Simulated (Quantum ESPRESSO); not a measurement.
## NaFeO2: orders under volume

How does volume change the magnetic state of NaFeO2?

Method: LDA with U = 4.5 eV on Fe d (ortho-atomic projectors); plane waves with GBRV 1.5 LDA potentials, no spin-orbit coupling, in Quantum ESPRESSO 7.5.

Report form: the programs' logs are mostly left out.

**1. Set-up**

Symmetry: R-3m, No. 166, trigonal system. Conventional cell: a = 3.018 Å, b = 3.018 Å, c = 16.011 Å, α = 90.00°, β = 90.00°, γ = 120.00°. Nearest to Na lie 6 O at 2.35 Å. Nearest to Fe lie 6 O at 2.06 Å. O has 3 Fe at 2.06 Å and 3 Na at 2.35 Å nearest. Farther neighbours and most contacts between anions are not listed.

The cell comes from Materials Project 2023-11-01, a database of computed structures, and need not be the stable phase.

**2. Volume 0.8, ferro +**

All lengths scale alike; the factor is that of the volume. Atoms keep their fractional places. Seeded atoms are those given a starting moment.

File pw.in:

```
&CONTROL
  calculation = 'scf'
  prefix = 'pwscf'
  outdir = './tmp'
  pseudo_dir = './pseudo'
  disk_io = 'nowf'
  tprnfor = .true.
  tstress = .true.
/
&SYSTEM
  ibrav = 0
  celldm(1) = 8
  nat = 4
  ntyp = 3
  ecutwfc = 40
  ecutrho = 280
  nbnd = 29
  occupations = 'smearing'
  smearing = 'fd'
  degauss = 0.00734986
  nspin = 2
  starting_magnetization(1) = 0
  starting_magnetization(2) = 0.25
  starting_magnetization(3) = 0
/
&ELECTRONS
  conv_thr = 8d-09
  electron_maxstep = 150
  mixing_beta = 0.3
/
ATOMIC_SPECIES
Na     22.9898 na_lda_v1.5.uspp.F.UPF
Fe     55.8450 fe_lda_v1.5.uspp.F.UPF
O      15.9990 o_lda_v1.2.uspp.F.UPF
CELL_PARAMETERS alat
   0.3308991442417    0.1910447099942    1.1703269277473
  -0.3308991442417    0.1910447099942    1.1703269277473
   0.0000000000000   -0.3820894199884    1.1703269277473
ATOMIC_POSITIONS crystal
Na      0.0000000000    0.0000000000    0.0000000000
Fe      0.5000000000    0.5000000000    0.5000000000
O       0.7651388400    0.7651388400    0.7651388400
O       0.2348611600    0.2348611600    0.2348611600
K_POINTS automatic
8 8 8 0 0 0
HUBBARD {ortho-atomic}
U Fe-3d 4.5000
```

Launch:

```console
$ OMP_NUM_THREADS=1 mpirun -n 4 pw.x -nk 4 -in pw.in > pw.out
```

The job ended after 46 s (4 MPI ranks of Arm Neoverse V1, shared host; peak memory 0.39 GiB).

Spin moment in the atom's sphere by atom:

```
atom  spin moment in the atom's sphere (μB)
 Na1                                   0.01
 Fe2                                   3.84
  O3                                   0.33
  O4                                   0.33
```

Read from the output:

```
smearing term TS       : 0.001356 eV
pressure               : 51.91 GPa
magnetization          : 4.998 μB
absolute magnetization : 4.998 μB
final state            : ferromagnetic
```

**3. Volume 0.8, antiferro q=(1/2,1/2,1/2) +-**

The wavevector q is in fractions of the reciprocal vectors of the crystal's primitive cell, as the cells of these inputs are built from it; moments change sign between cells as cos(2π q·R).

File pw.in:

```
&CONTROL
  calculation = 'scf'
  prefix = 'pwscf'
  outdir = './tmp'
  pseudo_dir = './pseudo'
  disk_io = 'nowf'
  tprnfor = .true.
  tstress = .true.
/
&SYSTEM
  ibrav = 0
  celldm(1) = 8
  nat = 8
  ntyp = 4
  ecutwfc = 40
  ecutrho = 280
  nbnd = 49
  occupations = 'smearing'
  smearing = 'fd'
  degauss = 0.00734986
  nspin = 2
  starting_magnetization(1) = 0
  starting_magnetization(2) = 0.25
  starting_magnetization(3) = -0.25
  starting_magnetization(4) = 0
/
&ELECTRONS
  conv_thr = 1.6d-08
  electron_maxstep = 150
  mixing_beta = 0.3
/
ATOMIC_SPECIES
Na     22.9898 na_lda_v1.5.uspp.F.UPF
Fe1    55.8450 fe_lda_v1.5.uspp.F.UPF
Fe2    55.8450 fe_lda_v1.5.uspp.F.UPF
O      15.9990 o_lda_v1.2.uspp.F.UPF
CELL_PARAMETERS alat
   0.6617982884857    0.3820894199884    2.3406538554946
   0.0000000000000    0.3820894199884    2.3406538554946
   0.3308991442417   -0.1910447099942    2.3406538554946
ATOMIC_POSITIONS crystal
Na      0.0000000000    0.0000000000    0.0000000000
Na      0.5000000000    0.0000000000    0.0000000000
Fe1     0.7500000000    0.5000000000    0.5000000000
Fe2     0.2500000000    0.5000000000    0.5000000000
O       0.6174305800    0.7651388400    0.7651388400
O       0.1174305800    0.7651388400    0.7651388400
O       0.8825694200    0.2348611600    0.2348611600
O       0.3825694200    0.2348611600    0.2348611600
K_POINTS automatic
4 8 8 0 0 0
HUBBARD {ortho-atomic}
U Fe1-3d 4.5000
U Fe2-3d 4.5000
```

It took 6 min on 4 MPI ranks; peak memory 1.1 GiB; 24 min of CPU time.

Spin moment in the atom's sphere by atom:

```
atom  spin moment in the atom's sphere (μB)
 Na1                                   0.00
 Na2                                   0.00
 Fe3                                   3.84
 Fe4                                  -3.84
  O5                                  -0.33
  O6                                   0.33
  O7                                  -0.33
  O8                                   0.33
```

This step gave:

```yaml
smearing_term_ts: 0.002376 eV
pressure: 51.88 GPa
magnetization: 0 μB
absolute_magnetization: 9.959 μB
final_state: antiferromagnetic
```

**4. Volume 0.8, no spin polarisation**

File pw.in:

```
&CONTROL
  calculation = 'scf'
  prefix = 'pwscf'
  outdir = './tmp'
  pseudo_dir = './pseudo'
  disk_io = 'nowf'
  tprnfor = .true.
  tstress = .true.
/
&SYSTEM
  ibrav = 0
  celldm(1) = 8
  nat = 4
  ntyp = 3
  ecutwfc = 40
  ecutrho = 280
  nbnd = 27
  occupations = 'smearing'
  smearing = 'fd'
  degauss = 0.00734986
/
&ELECTRONS
  conv_thr = 8d-09
  electron_maxstep = 150
  mixing_beta = 0.3
/
ATOMIC_SPECIES
Na     22.9898 na_lda_v1.5.uspp.F.UPF
Fe     55.8450 fe_lda_v1.5.uspp.F.UPF
O      15.9990 o_lda_v1.2.uspp.F.UPF
CELL_PARAMETERS alat
   0.3308991442417    0.1910447099942    1.1703269277473
  -0.3308991442417    0.1910447099942    1.1703269277473
   0.0000000000000   -0.3820894199884    1.1703269277473
ATOMIC_POSITIONS crystal
Na      0.0000000000    0.0000000000    0.0000000000
Fe      0.5000000000    0.5000000000    0.5000000000
O       0.7651388400    0.7651388400    0.7651388400
O       0.2348611600    0.2348611600    0.2348611600
K_POINTS automatic
8 8 8 0 0 0
HUBBARD {ortho-atomic}
U Fe-3d 4.5000
```

Elapsed: 23 s, on 4 MPI ranks; peak memory 0.32 GiB.

Numbers from this step:

* smearing term TS: 0.07611 eV
* pressure: 12.87 GPa
* final state: non-magnetic (no spin polarisation)

**5. Volume 1.1, no spin polarisation**

pw.in: that of step 4 with these lines changed.

```diff
@@ -31,5 +31,5 @@
 CELL_PARAMETERS alat
-   0.3308991442417    0.1910447099942    1.1703269277473
-  -0.3308991442417    0.1910447099942    1.1703269277473
-   0.0000000000000   -0.3820894199884    1.1703269277473
+   0.3679565543913    0.2124398157177    1.3013918933836
+  -0.3679565543913    0.2124398157177    1.3013918933836
+   0.0000000000000   -0.4248796314354    1.3013918933836
 ATOMIC_POSITIONS crystal
```

Run time: 40 s. Hardware: 4 MPI ranks; peak memory 0.37 GiB; 2.7 min of CPU time.

Numbers from this step:

```yaml
smearing_term_ts: 0.09189 eV
pressure: -30.20 GPa
final_state: non-magnetic (no spin polarisation)
```

**6. Trends**

The runs not shown differ from these in the moved quantity alone.

States, by row:

```
volume        ferro +  antiferro q=(1/2,1/2,1/2) +-  no spin polarisation
   0.8  ferromagnetic             antiferromagnetic          non-magnetic
  0.86  ferromagnetic             antiferromagnetic          non-magnetic
  0.92  ferromagnetic             antiferromagnetic          non-magnetic
  0.96  ferromagnetic             antiferromagnetic          non-magnetic
     1  ferromagnetic             antiferromagnetic          non-magnetic
  1.05  ferromagnetic             antiferromagnetic          non-magnetic
   1.1  ferromagnetic             antiferromagnetic          non-magnetic
  1.16  ferromagnetic                             -                     -
```

Largest site moment against volume:

```
volume (factor)  ferro + (μB)  antiferro q=(1/2,1/2,1/2) +- (μB)
          0.800          3.84                               3.84
          0.860          3.89                               3.89
          0.920          3.93                               3.93
          0.960          3.96                               3.96
          1.000          3.98                               3.98
          1.050          4.00                               4.00
          1.100          4.02                               4.02
          1.160          4.04                                  -
```

The energy less that of the parallel start by volume; values in meV a seeded atom:

```
volume (factor)  antiferro q=(1/2,1/2,1/2) +-  no spin polarisation
          0.800                         -3.74                   681
          0.860                         -2.97                  1238
          0.920                         -2.35                  1695
          0.960                         -2.11                  1954
          1.000                         -1.91                  2182
          1.050                         -1.70                  2431
          1.100                         -1.50                  2645
          1.160                             -                     -
```

Energy over the lowest against volume; values in meV an atom:

```
volume (factor)  ferro +  antiferro q=(1/2,1/2,1/2) +-  no spin polarisation
          0.800      253                           252                   423
          0.860     97.1                          96.4                   407
          0.920     19.8                          19.2                   443
          0.960    0.528                             0                   489
          1.000     1.09                         0.615                   547
          1.050     23.8                          23.3                   631
          1.100     65.3                          64.9                   726
          1.160      133                             -                     -
```

**7. Summary of results**

| Property | Result |
| --- | --- |
| moment, parallel start | 3.84 to 4.04 μB |
| states met from these starts | antiferromagnetic and ferromagnetic |

**Reading.** The moment of the parallel start goes from 3.84 μB at 0.8 to 4.04 μB at 1.16. The net moment of the cell goes from 5.00 to 5 μB. The radius of the spheres follows the nearest distance, so part of the change of the site moments is the spheres'. The largest moment of the start antiferro q=(1/2,1/2,1/2) +- lies between 3.84 and 4.02 μB. Dashes mark runs that did not finish or were not started for lack of time. The start antiferro q=(1/2,1/2,1/2) +- lies under the parallel one at every finished point, by 1.50 to 3.74 meV a seeded atom. Energies are free energies at an electronic temperature of 1160 K, which lowers moments and differences where the moments are itinerant.

[Logs and program files are shortened in this print: banners, set-up blocks, solver, clock and traceback lines can be left out without a mark of their own.]

[Logs are printed without paths, hosts, clocks, repeated set-up lines and the standing remarks that a program may print on its own settings, such as how far it seeks lower states.]

[Hosts, paths, dates, database ids (printed as entryN), source tags and the programs' standing remarks are cut or masked in the printed files.]

[Where a cell is said to come from a database of computed structures, the database is the Materials Project.]
